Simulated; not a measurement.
## Si_Y in Y2S3 (Pnma), charge +1

How does the lattice of Y2S3 (Pnma) respond to Si_Y at charge +1, and which states lie at the filling edge? The model is a cell of 60 host atoms with 1 Y taken out and 1 Si put in.

Main program and level: unnamed code; plane-wave PAW DFT, PBEsol; relaxation and single points of a defect supercell at fixed charge in a uniform background.

Most raw output is cut from this account.

## Step 1: The starting structure

The cell holds 60 atoms: 23 Y, 36 S and 1 Si. Its edges and angles: a = 10.539 Å, b = 11.486 Å, c = 10.284 Å, α = 90.0°, β = 90.0°, γ = 90.0°. It derives from Y2S3 (space group Pnma). Nearest the centre at fractional (0.307, 0.417, 0.503): Si27 at 0.00 Å, S11 at 2.80 Å, S31 at 2.80 Å, S19 at 2.80 Å, S39 at 2.80 Å, S14 at 2.81 Å, S34 at 2.81 Å, S29 at 2.81 Å. The cell carries charge +1.

As a file:

```xyz
60
Lattice="10.5385 0.0000 0.0000 0.0000 11.4860 0.0000 0.0000 0.0000 10.2840" Properties=species:S:1:pos:R:3 pbc="T T T"
Y     5.1590    0.9572    1.9235
Y    10.4283    0.9572    3.2185
Y     5.3795    2.8715    8.3606
Y     0.1102    2.8715    7.0655
Y     7.3043    2.8715    5.1152
Y     2.0350    2.8715    0.0268
Y     3.2342    0.9572    5.1689
Y     8.5035    0.9572   10.2572
S     5.7479    0.9572    6.4352
S     0.4786    0.9572    8.9909
S     4.7907    2.8715    3.8488
S    10.0600    2.8715    1.2932
S     6.5346    2.8715    0.5723
S     1.2653    2.8715    4.5697
S     4.0039    0.9572    9.7117
S     9.2732    0.9572    5.7144
S     7.6761    0.9572    3.1003
S     2.4068    0.9572    2.0417
S     2.8625    2.8715    7.1837
S     8.1317    2.8715    8.2424
Y     5.1590    4.7858    1.9235
Y    10.4283    4.7858    3.2185
Y     5.3795    6.7002    8.3606
Y     0.1102    6.7002    7.0655
Y     7.3043    6.7002    5.1152
Y     2.0350    6.7002    0.0268
Si    3.2342    4.7858    5.1689
Y     8.5035    4.7858   10.2572
S     5.7479    4.7858    6.4352
S     0.4786    4.7858    8.9909
S     4.7907    6.7002    3.8488
S    10.0600    6.7002    1.2932
S     6.5346    6.7002    0.5723
S     1.2653    6.7002    4.5697
S     4.0039    4.7858    9.7117
S     9.2732    4.7858    5.7144
S     7.6761    4.7858    3.1003
S     2.4068    4.7858    2.0417
S     2.8625    6.7002    7.1837
S     8.1317    6.7002    8.2424
Y     5.1590    8.6145    1.9235
Y    10.4283    8.6145    3.2185
Y     5.3795   10.5289    8.3606
Y     0.1102   10.5289    7.0655
Y     7.3043   10.5289    5.1152
Y     2.0350   10.5289    0.0268
Y     3.2342    8.6145    5.1689
Y     8.5035    8.6145   10.2572
S     5.7479    8.6145    6.4352
S     0.4786    8.6145    8.9909
S     4.7907   10.5289    3.8488
S    10.0600   10.5289    1.2932
S     6.5346   10.5289    0.5723
S     1.2653   10.5289    4.5697
S     4.0039    8.6145    9.7117
S     9.2732    8.6145    5.7144
S     7.6761    8.6145    3.1003
S     2.4068    8.6145    2.0417
S     2.8625   10.5289    7.1837
S     8.1317   10.5289    8.2424
```

Screening for the image-charge correction: ε∞ = (8.76, 8.51, 9.09), ε0 = (17.61, 17.53, 18.94), computed on the host (DFPT, PBEsol).

The cell's shortest repeat is 10.3 Å.

## Step 2: Relaxing the atoms, PBEsol

Random displacements of about 0.08 Å break the site symmetry at the start, so that the relaxation can reach a distorted minimum if there is one. Forces are taken at one point at (¼, ¼, ¼). The cell holds 1 electron fewer than the neutral one, with a uniform background that keeps it neutral on the whole.

qp1.relax/input.yaml reads:

```yaml
crystal:
  lattice:
    - [10.5385497, 0.0, 0.0]
    - [0.0, 11.48603221, 0.0]
    - [0.0, 0.0, 10.2840407]
  atoms:
    - { symbol: "Y", position: [0.48953918, 0.08333333, 0.18703628] }
    - { symbol: "Y", position: [0.98953918, 0.08333333, 0.31296372] }
    - { symbol: "Y", position: [0.51046082, 0.25, 0.81296372] }
    - { symbol: "Y", position: [0.01046082, 0.25, 0.68703628] }
    - { symbol: "Y", position: [0.69310529, 0.25, 0.49738964] }
    - { symbol: "Y", position: [0.19310529, 0.25, 0.00261036] }
    - { symbol: "Y", position: [0.30689471, 0.08333333, 0.50261036] }
    - { symbol: "Y", position: [0.80689471, 0.08333333, 0.99738964] }
    - { symbol: S, position: [0.54541285, 0.08333333, 0.62574732] }
    - { symbol: S, position: [0.04541285, 0.08333333, 0.87425268] }
    - { symbol: S, position: [0.45458715, 0.25, 0.37425268] }
    - { symbol: S, position: [0.95458715, 0.25, 0.12574732] }
    - { symbol: S, position: [0.62006841, 0.25, 0.05565344] }
    - { symbol: S, position: [0.12006841, 0.25, 0.44434656] }
    - { symbol: S, position: [0.37993159, 0.08333333, 0.94434656] }
    - { symbol: S, position: [0.87993159, 0.08333333, 0.55565344] }
    - { symbol: S, position: [0.72838165, 0.08333333, 0.30147189] }
    - { symbol: S, position: [0.22838165, 0.08333333, 0.19852811] }
    - { symbol: S, position: [0.27161835, 0.25, 0.69852811] }
    - { symbol: S, position: [0.77161835, 0.25, 0.80147189] }
    - { symbol: "Y", position: [0.48953918, 0.41666667, 0.18703628] }
    - { symbol: "Y", position: [0.98953918, 0.41666667, 0.31296372] }
    - { symbol: "Y", position: [0.51046082, 0.58333333, 0.81296372] }
    - { symbol: "Y", position: [0.01046082, 0.58333333, 0.68703628] }
    - { symbol: "Y", position: [0.69310529, 0.58333333, 0.49738964] }
    - { symbol: "Y", position: [0.19310529, 0.58333333, 0.00261036] }
    - { symbol: Si, position: [0.30689471, 0.41666667, 0.50261036] }
    - { symbol: "Y", position: [0.80689471, 0.41666667, 0.99738964] }
    - { symbol: S, position: [0.54541285, 0.41666667, 0.62574732] }
    - { symbol: S, position: [0.04541285, 0.41666667, 0.87425268] }
    - { symbol: S, position: [0.45458715, 0.58333333, 0.37425268] }
    - { symbol: S, position: [0.95458715, 0.58333333, 0.12574732] }
    - { symbol: S, position: [0.62006841, 0.58333333, 0.05565344] }
    - { symbol: S, position: [0.12006841, 0.58333333, 0.44434656] }
    - { symbol: S, position: [0.37993159, 0.41666667, 0.94434656] }
    - { symbol: S, position: [0.87993159, 0.41666667, 0.55565344] }
    - { symbol: S, position: [0.72838165, 0.41666667, 0.30147189] }
    - { symbol: S, position: [0.22838165, 0.41666667, 0.19852811] }
    - { symbol: S, position: [0.27161835, 0.58333333, 0.69852811] }
    - { symbol: S, position: [0.77161835, 0.58333333, 0.80147189] }
    - { symbol: "Y", position: [0.48953918, 0.75, 0.18703628] }
    - { symbol: "Y", position: [0.98953918, 0.75, 0.31296372] }
    - { symbol: "Y", position: [0.51046082, 0.91666667, 0.81296372] }
    - { symbol: "Y", position: [0.01046082, 0.91666667, 0.68703628] }
    - { symbol: "Y", position: [0.69310529, 0.91666667, 0.49738964] }
    - { symbol: "Y", position: [0.19310529, 0.91666667, 0.00261036] }
    - { symbol: "Y", position: [0.30689471, 0.75, 0.50261036] }
    - { symbol: "Y", position: [0.80689471, 0.75, 0.99738964] }
    - { symbol: S, position: [0.54541285, 0.75, 0.62574732] }
    - { symbol: S, position: [0.04541285, 0.75, 0.87425268] }
    - { symbol: S, position: [0.45458715, 0.91666667, 0.37425268] }
    - { symbol: S, position: [0.95458715, 0.91666667, 0.12574732] }
    - { symbol: S, position: [0.62006841, 0.91666667, 0.05565344] }
    - { symbol: S, position: [0.12006841, 0.91666667, 0.44434656] }
    - { symbol: S, position: [0.37993159, 0.75, 0.94434656] }
    - { symbol: S, position: [0.87993159, 0.75, 0.55565344] }
    - { symbol: S, position: [0.72838165, 0.75, 0.30147189] }
    - { symbol: S, position: [0.22838165, 0.75, 0.19852811] }
    - { symbol: S, position: [0.27161835, 0.91666667, 0.69852811] }
    - { symbol: S, position: [0.77161835, 0.91666667, 0.80147189] }
  host:
    repeats: [1, 3, 1]
    atoms:
      - { symbol: "Y", position: [0.48953918, 0.25, 0.18703628] }
      - { symbol: "Y", position: [0.98953918, 0.25, 0.31296372] }
      # ... 18 more atoms of the perfect host
total_charge: 1
basis:
  ecutwfc: 420
  xc_grid: 2
hamiltonian:
  xc: pbesol
kpoints:
  mp_grid: { grid: [1, 1, 1], shift: [0.25, 0.25, 0.25] }
scf:
  occupations: { method: fixed }
  max_iter: 100
output:
  forces: true
  charged_corrections:
    epsilon: [8.76, 8.51, 9.09]
    static_epsilon: [17.61, 17.53, 18.94]
    defect_position: [0.308155, 0.416667, 0.504586]
relax:
  f_tol: 0.02
  max_steps: 80
  random_displacement: { amplitude: 0.08, seed: 4651 }
checkpoint:
  write: "../qp1.relax.run"
  compress: false
  write_wavefunctions: true
  write_every: 100000
```

Started as:

```console
dft run input.yaml --threads 4 --pin off --max-ram 6594MiB --backend cpu --events-out ev --progress --plain --runs-dir out
```

Elapsed: 67 s, on 4 threads of AMD EPYC 9R45, shared host; peak memory 2.3 GiB.

Relaxation path:

| step | energy less that of the first step (eV) | largest force component (eV/Å) |
| --- | --- | --- |
| 1 | 0.0000 | 1.0836 |
| 2 | -0.9365 | 0.9475 |
| 3 | -1.6623 | 1.0735 |
| 4 | -2.0723 | 0.9150 |
| 5 | -2.4958 | 0.7354 |
| 6 | -2.6872 | 0.9027 |
| 7 | -2.7885 | 0.3625 |
| 8 | -2.8374 | 0.1762 |
| 9 | -2.9061 | 0.3212 |
| 10 | -2.9421 | 0.6421 |
| 11 | -3.0671 | 0.2513 |
| 12 | -3.0725 | 0.1750 |
| 13 | -3.0865 | 0.1558 |
| 14 | -3.0885 | 0.0394 |
| 15 | -3.0891 | 0.0167 |

The atoms that moved most (Å, from the sites as typed, ahead of the random displacement, the mean shift of all atoms taken out):

| atom | dx | dy | dz | length |
| --- | --- | --- | --- | --- |
| Si27 | 0.635 | -0.357 | 0.803 | 1.085 |
| S39 | 0.207 | -0.422 | -0.392 | 0.612 |
| S11 | -0.267 | 0.389 | 0.322 | 0.571 |
| S29 | 0.176 | -0.037 | 0.145 | 0.230 |
| Y3 | 0.085 | -0.061 | 0.150 | 0.183 |
| Y47 | -0.018 | -0.049 | -0.161 | 0.169 |
| Y25 | -0.016 | 0.078 | -0.136 | 0.158 |
| S34 | -0.098 | 0.106 | -0.040 | 0.150 |

The largest force component ends at 0.0167 eV/Å, within the tolerance of 0.02 eV/Å. The energy fell by 3.09 eV, counted from the randomly displaced start.

Neighbours of Si27 at the end:

| atom | distance (Å) |
| --- | --- |
| S19 | 2.155 |
| S29 | 2.166 |
| S39 | 2.175 |
| S11 | 2.245 |
| S31 | 3.358 |
| S14 | 3.397 |
| Y3 | 3.407 |
| Y7 | 3.687 |
| Y23 | 3.693 |

Among the atoms that came to bonding distance: S19–Si27 2.16 Å (from 2.80); S29–Si27 2.17 Å (from 2.81); S39–Si27 2.18 Å (from 2.80).

## Step 3: Single point on the relaxed structure

This run also reports how far each state near the gap is spread.

qp1.point/input.yaml reads:

```yaml
crystal:
  checkpoint: "../qp1.relax.run"
  host: checkpoint
total_charge: 1
basis:
  ecutwfc: 420
  xc_grid: 2
hamiltonian:
  xc: pbesol
kpoints:
  mp_grid: { grid: [1, 1, 1], shift: [0.25, 0.25, 0.25] }
scf:
  occupations: { method: fixed }
  max_iter: 100
output:
  forces: true
  eigenvalues: true
  charged_corrections:
    epsilon: [8.76, 8.51, 9.09]
    static_epsilon: [17.61, 17.53, 18.94]
    defect_position: [0.308155, 0.416667, 0.504586]
  eigenstates: { localisation: true }
  populations: true
  band_densities: [{ bands: [v1, v1] }, { bands: [c1, c1] }]
  write_density: true
  write_potential: true
  volumetric_format: npy
checkpoint:
  read: "../qp1.relax.run"
  write: "../qp1.point.run"
  compress: false
  write_wavefunctions: false
  write_every: 100000
```

Elapsed: 5.7 s, on 4 threads; peak memory 2.1 GiB.

States next to the filling edge at the first k-point, on the run's own zero (eigenstates.tsv). The participation number counts the atoms that a state is spread over, of 60; bands count from 0.

```csv
spin,band,energy (eV),occupation,participation,largest share on,share
both,230,8.448,2.00,38.9,S38,0.06
both,231,8.473,2.00,32.4,S13,0.06
both,232,8.542,2.00,28.8,S34,0.10
both,233,8.631,2.00,38.3,S59,0.05
both,234,8.695,2.00,31.8,S38,0.06
both,235,8.960,2.00,31.2,S56,0.07
both,236,10.040,0.00,49.9,Si27,0.04
both,237,10.340,0.00,16.7,Si27,0.17
both,238,10.703,0.00,44.9,Y1,0.05
both,239,10.798,0.00,44.7,Y4,0.04
both,240,10.896,0.00,38.9,Y43,0.06
```

Under PBEsol at one point at (¼, ¼, ¼), the highest filled state is spread over 31 of 60 atoms, and the lowest empty one, 1.08 eV above it, is spread over 50 of 60 atoms.

Löwdin populations of the atoms near the centre, and their excess over far atoms of the same element, which can also hold differences between inequivalent host sites (the log counts sites from 0):

| atom | distance from the centre (Å) | electrons | excess |
| --- | --- | --- | --- |
| Si27 | 1.09 | 3.273 | - |
| S39 | 2.21 | 6.292 | -0.048 |
| S11 | 2.23 | 6.298 | -0.043 |
| S19 | 2.79 | 6.260 | -0.080 |
| S14 | 2.87 | 6.357 | 0.016 |
| S31 | 2.91 | 6.341 | 0.000 |
| S34 | 2.96 | 6.331 | -0.010 |
| S29 | 3.04 | 6.204 | -0.136 |

Smooth density of the highest filled band in the ac plane at fractional y = 0.417, through the centre, with atoms of Y and Si and S within 0.45 Å of it.

Ten even steps from '0' (0.00 × 1e-2 Å⁻³) to '9' (3.92 × 1e-2 Å⁻³), each cell a mean:
```
110000000122000000000000000000
221000000000121000000000000001
100000000002431000000000000001
001100000001210000000000000000
012100000000000000000000000000
001000000000000000000000000000
000000000000000111000000000000
000000000000000120000000011100
000000000000000000000001355310
000000000000000002100001486200
000000000000000001100001210220
000000000000000000000000027951
000000000000000000000000026641
000000000000000000000000001210
000000000000000000000110000000
000000000000000000000111000000
000012210000000000001001100000
100148840000000000012211000000
000159710000000000001210000000
000022024210000000000000000000
000000376200000000000000000000
000000232100000000000000000000
000000000001100000000000000000
000000000023200000000000000000
```
Columns run along a (10.5 Å), rows up along c (10.3 Å). Atoms in or near the plane, at fractional coordinates: Y at (0.49, 0.19), Y at (0.00, 0.32), Si at (0.37, 0.58), Y at (0.81, 0.00), S at (0.56, 0.64), S at (0.05, 0.87), S at (0.38, 0.94), S at (0.87, 0.56), S at (0.73, 0.30), S at (0.22, 0.19).

Smooth density of the lowest empty band in the ac plane at fractional y = 0.417, through the centre, with atoms of Y and Si and S within 0.45 Å of it.

Ten steps, logarithmic in the rise over the least value, from '0' (0.00 × 1e-2 Å⁻³) to '9' (3.78 × 1e-2 Å⁻³), each cell a mean:
```
112233444555432122233455532110
222333221123321122223456642001
212322100245421222222344432001
123321000133202333212233321001
344310000000023432110122211111
333210001112234432110001111112
333211112333344422332000000023
332110012233334433543100000012
222100012332212332432000122211
111001246764431234321112333332
211112468998763134444334552343
222122468999863134555545665433
333323456787641134455544454323
444433345554312233344432122112
455443333321133332223554200001
344433333212344321002565310001
321234444222454310124322212344
200024565323465300246664223565
310002344212454310135664334555
310013211000123432223444344454
310023431000024665433344445544
210001110122224555444334455543
211111222344433444444322356543
111233344566543223334433445431
```
Columns run along a (10.5 Å), rows up along c (10.3 Å). Atoms in or near the plane, at fractional coordinates: Y at (0.49, 0.19), Y at (0.00, 0.32), Si at (0.37, 0.58), Y at (0.81, 0.00), S at (0.56, 0.64), S at (0.05, 0.87), S at (0.38, 0.94), S at (0.87, 0.56), S at (0.73, 0.30), S at (0.22, 0.19).

Electrostatic potential energy in the ac plane at fractional y = 0.417, through the centre, with atoms of Y and Si and S within 0.45 Å of it. With pseudopotentials it is smooth inside the atoms' cores, unlike the true potential.

Ten even steps from '_' (-42 eV) to '@' (14 eV), each cell a mean:
```
%%%%%%@@@@@@@@@@@@**::--::==%%@@@@@@@@@@%%##--______--##%%@@
++--==**@@@@@@@@@@**::------%%@@@@@@@@@@@@%%**==::--**%%@@%%
::------%%@@@@@@@@%%++--==**%%@@@@@@@@@@@@@@%%%%##%%%%@@%%**
::--::==%%@@@@@@@@@@%%%%%%@@@@@@@@@@@@@@@@@@@@@@@@@@@@@@@@**
**==++##@@@@@@@@@@@@@@@@@@@@@@@@@@@@@@@@@@@@@@@@@@@@@@@@@@%%
@@%%@@@@@@@@@@@@@@@@@@@@@@@@@@@@@@@@@@@@@@@@@@@@@@@@@@@@@@@@
@@@@@@@@@@@@@@@@@@@@@@@@@@@@@@%%****##%%@@@@@@@@@@@@@@@@@@@@
@@@@@@@@@@@@@@@@@@%%%%##%%%%##==::::--##@@@@@@@@@@@@@@@@@@@@
@@@@@@@@@@@@@@@@%%**==--++####------::**@@@@@@@@%%##**##%%@@
@@@@@@@@@@@@@@@@%%==____..**##++::::==##@@@@@@@@**::::--++%%
@@@@@@@@@@@@@@@@%%++..__::**%%%%####%%@@@@@@@@%%==::==::==%%
@@@@@@@@@@@@@@@@%%##++++**%%@@@@@@@@@@@@@@@@@@%%**--::--**%%
@@@@@@@@@@@@@@@@@@@@%%%%%%@@@@@@@@@@@@@@@@@@@@@@@@######%%@@
##%%%%@@@@@@@@@@@@@@@@@@@@@@@@@@@@@@@@@@@@@@@@@@@@@@@@%%%%##
::==##%%@@@@@@@@@@@@@@@@@@@@@@@@@@@@@@@@%%##**%%@@@@@@##++::
____==%%@@@@@@@@@@@@@@@@@@@@@@@@@@@@@@%%++::::==##@@%%++..__
____==##@@@@@@@@@@@@@@@@%%%%####%%@@@@##------::**%%%%++..__
__::**%%%%##++++##@@@@%%##==::::++%%%%%%==::::--##@@%%##--..
**##%%%%##--------##%%%%==______..**%%@@%%****%%@@@@@@%%##**
%%@@@@@@##--------##%%##==________++%%@@@@@@@@@@@@@@@@@@@@%%
@@@@@@@@%%++----++%%@@%%**::....--##%%@@@@@@@@%%%%%%@@@@@@@@
@@@@@@@@@@%%%%%%@@@@@@@@%%##****##%%@@@@@@%%##**++**##%%@@@@
@@@@@@@@@@@@@@@@@@@@@@%%%%%%%%%%@@@@@@@@@@##==..__..==##@@@@
@@@@@@@@@@@@@@@@@@%%**==++##@@@@@@@@@@@@%%##::______..**%%@@
```
Columns run along a (10.5 Å; values clipped at the 3rd and 97th percentile), rows up along c (10.3 Å). Atoms in or near the plane, at fractional coordinates: Y at (0.49, 0.19), Y at (0.00, 0.32), Si at (0.37, 0.58), Y at (0.81, 0.00), S at (0.56, 0.64), S at (0.05, 0.87), S at (0.38, 0.94), S at (0.87, 0.56), S at (0.73, 0.30), S at (0.22, 0.19).

(Part 1 of 2 ends here.)

[Logs are printed without paths, hosts, clocks, repeated set-up lines and the standing remarks that a program may print on its own settings, such as how far it seeks lower states.]

[Hosts, paths, dates, database ids (printed as entryN), source tags and the programs' standing remarks are cut or masked in the printed files.]

[A defect's name tells the site on which it was built; relaxed atoms can leave that site.]

[For some hosts the program warned that the k-mesh of the response run may be too coarse for force constants and the static dielectric constant; such warnings are not shown here.]
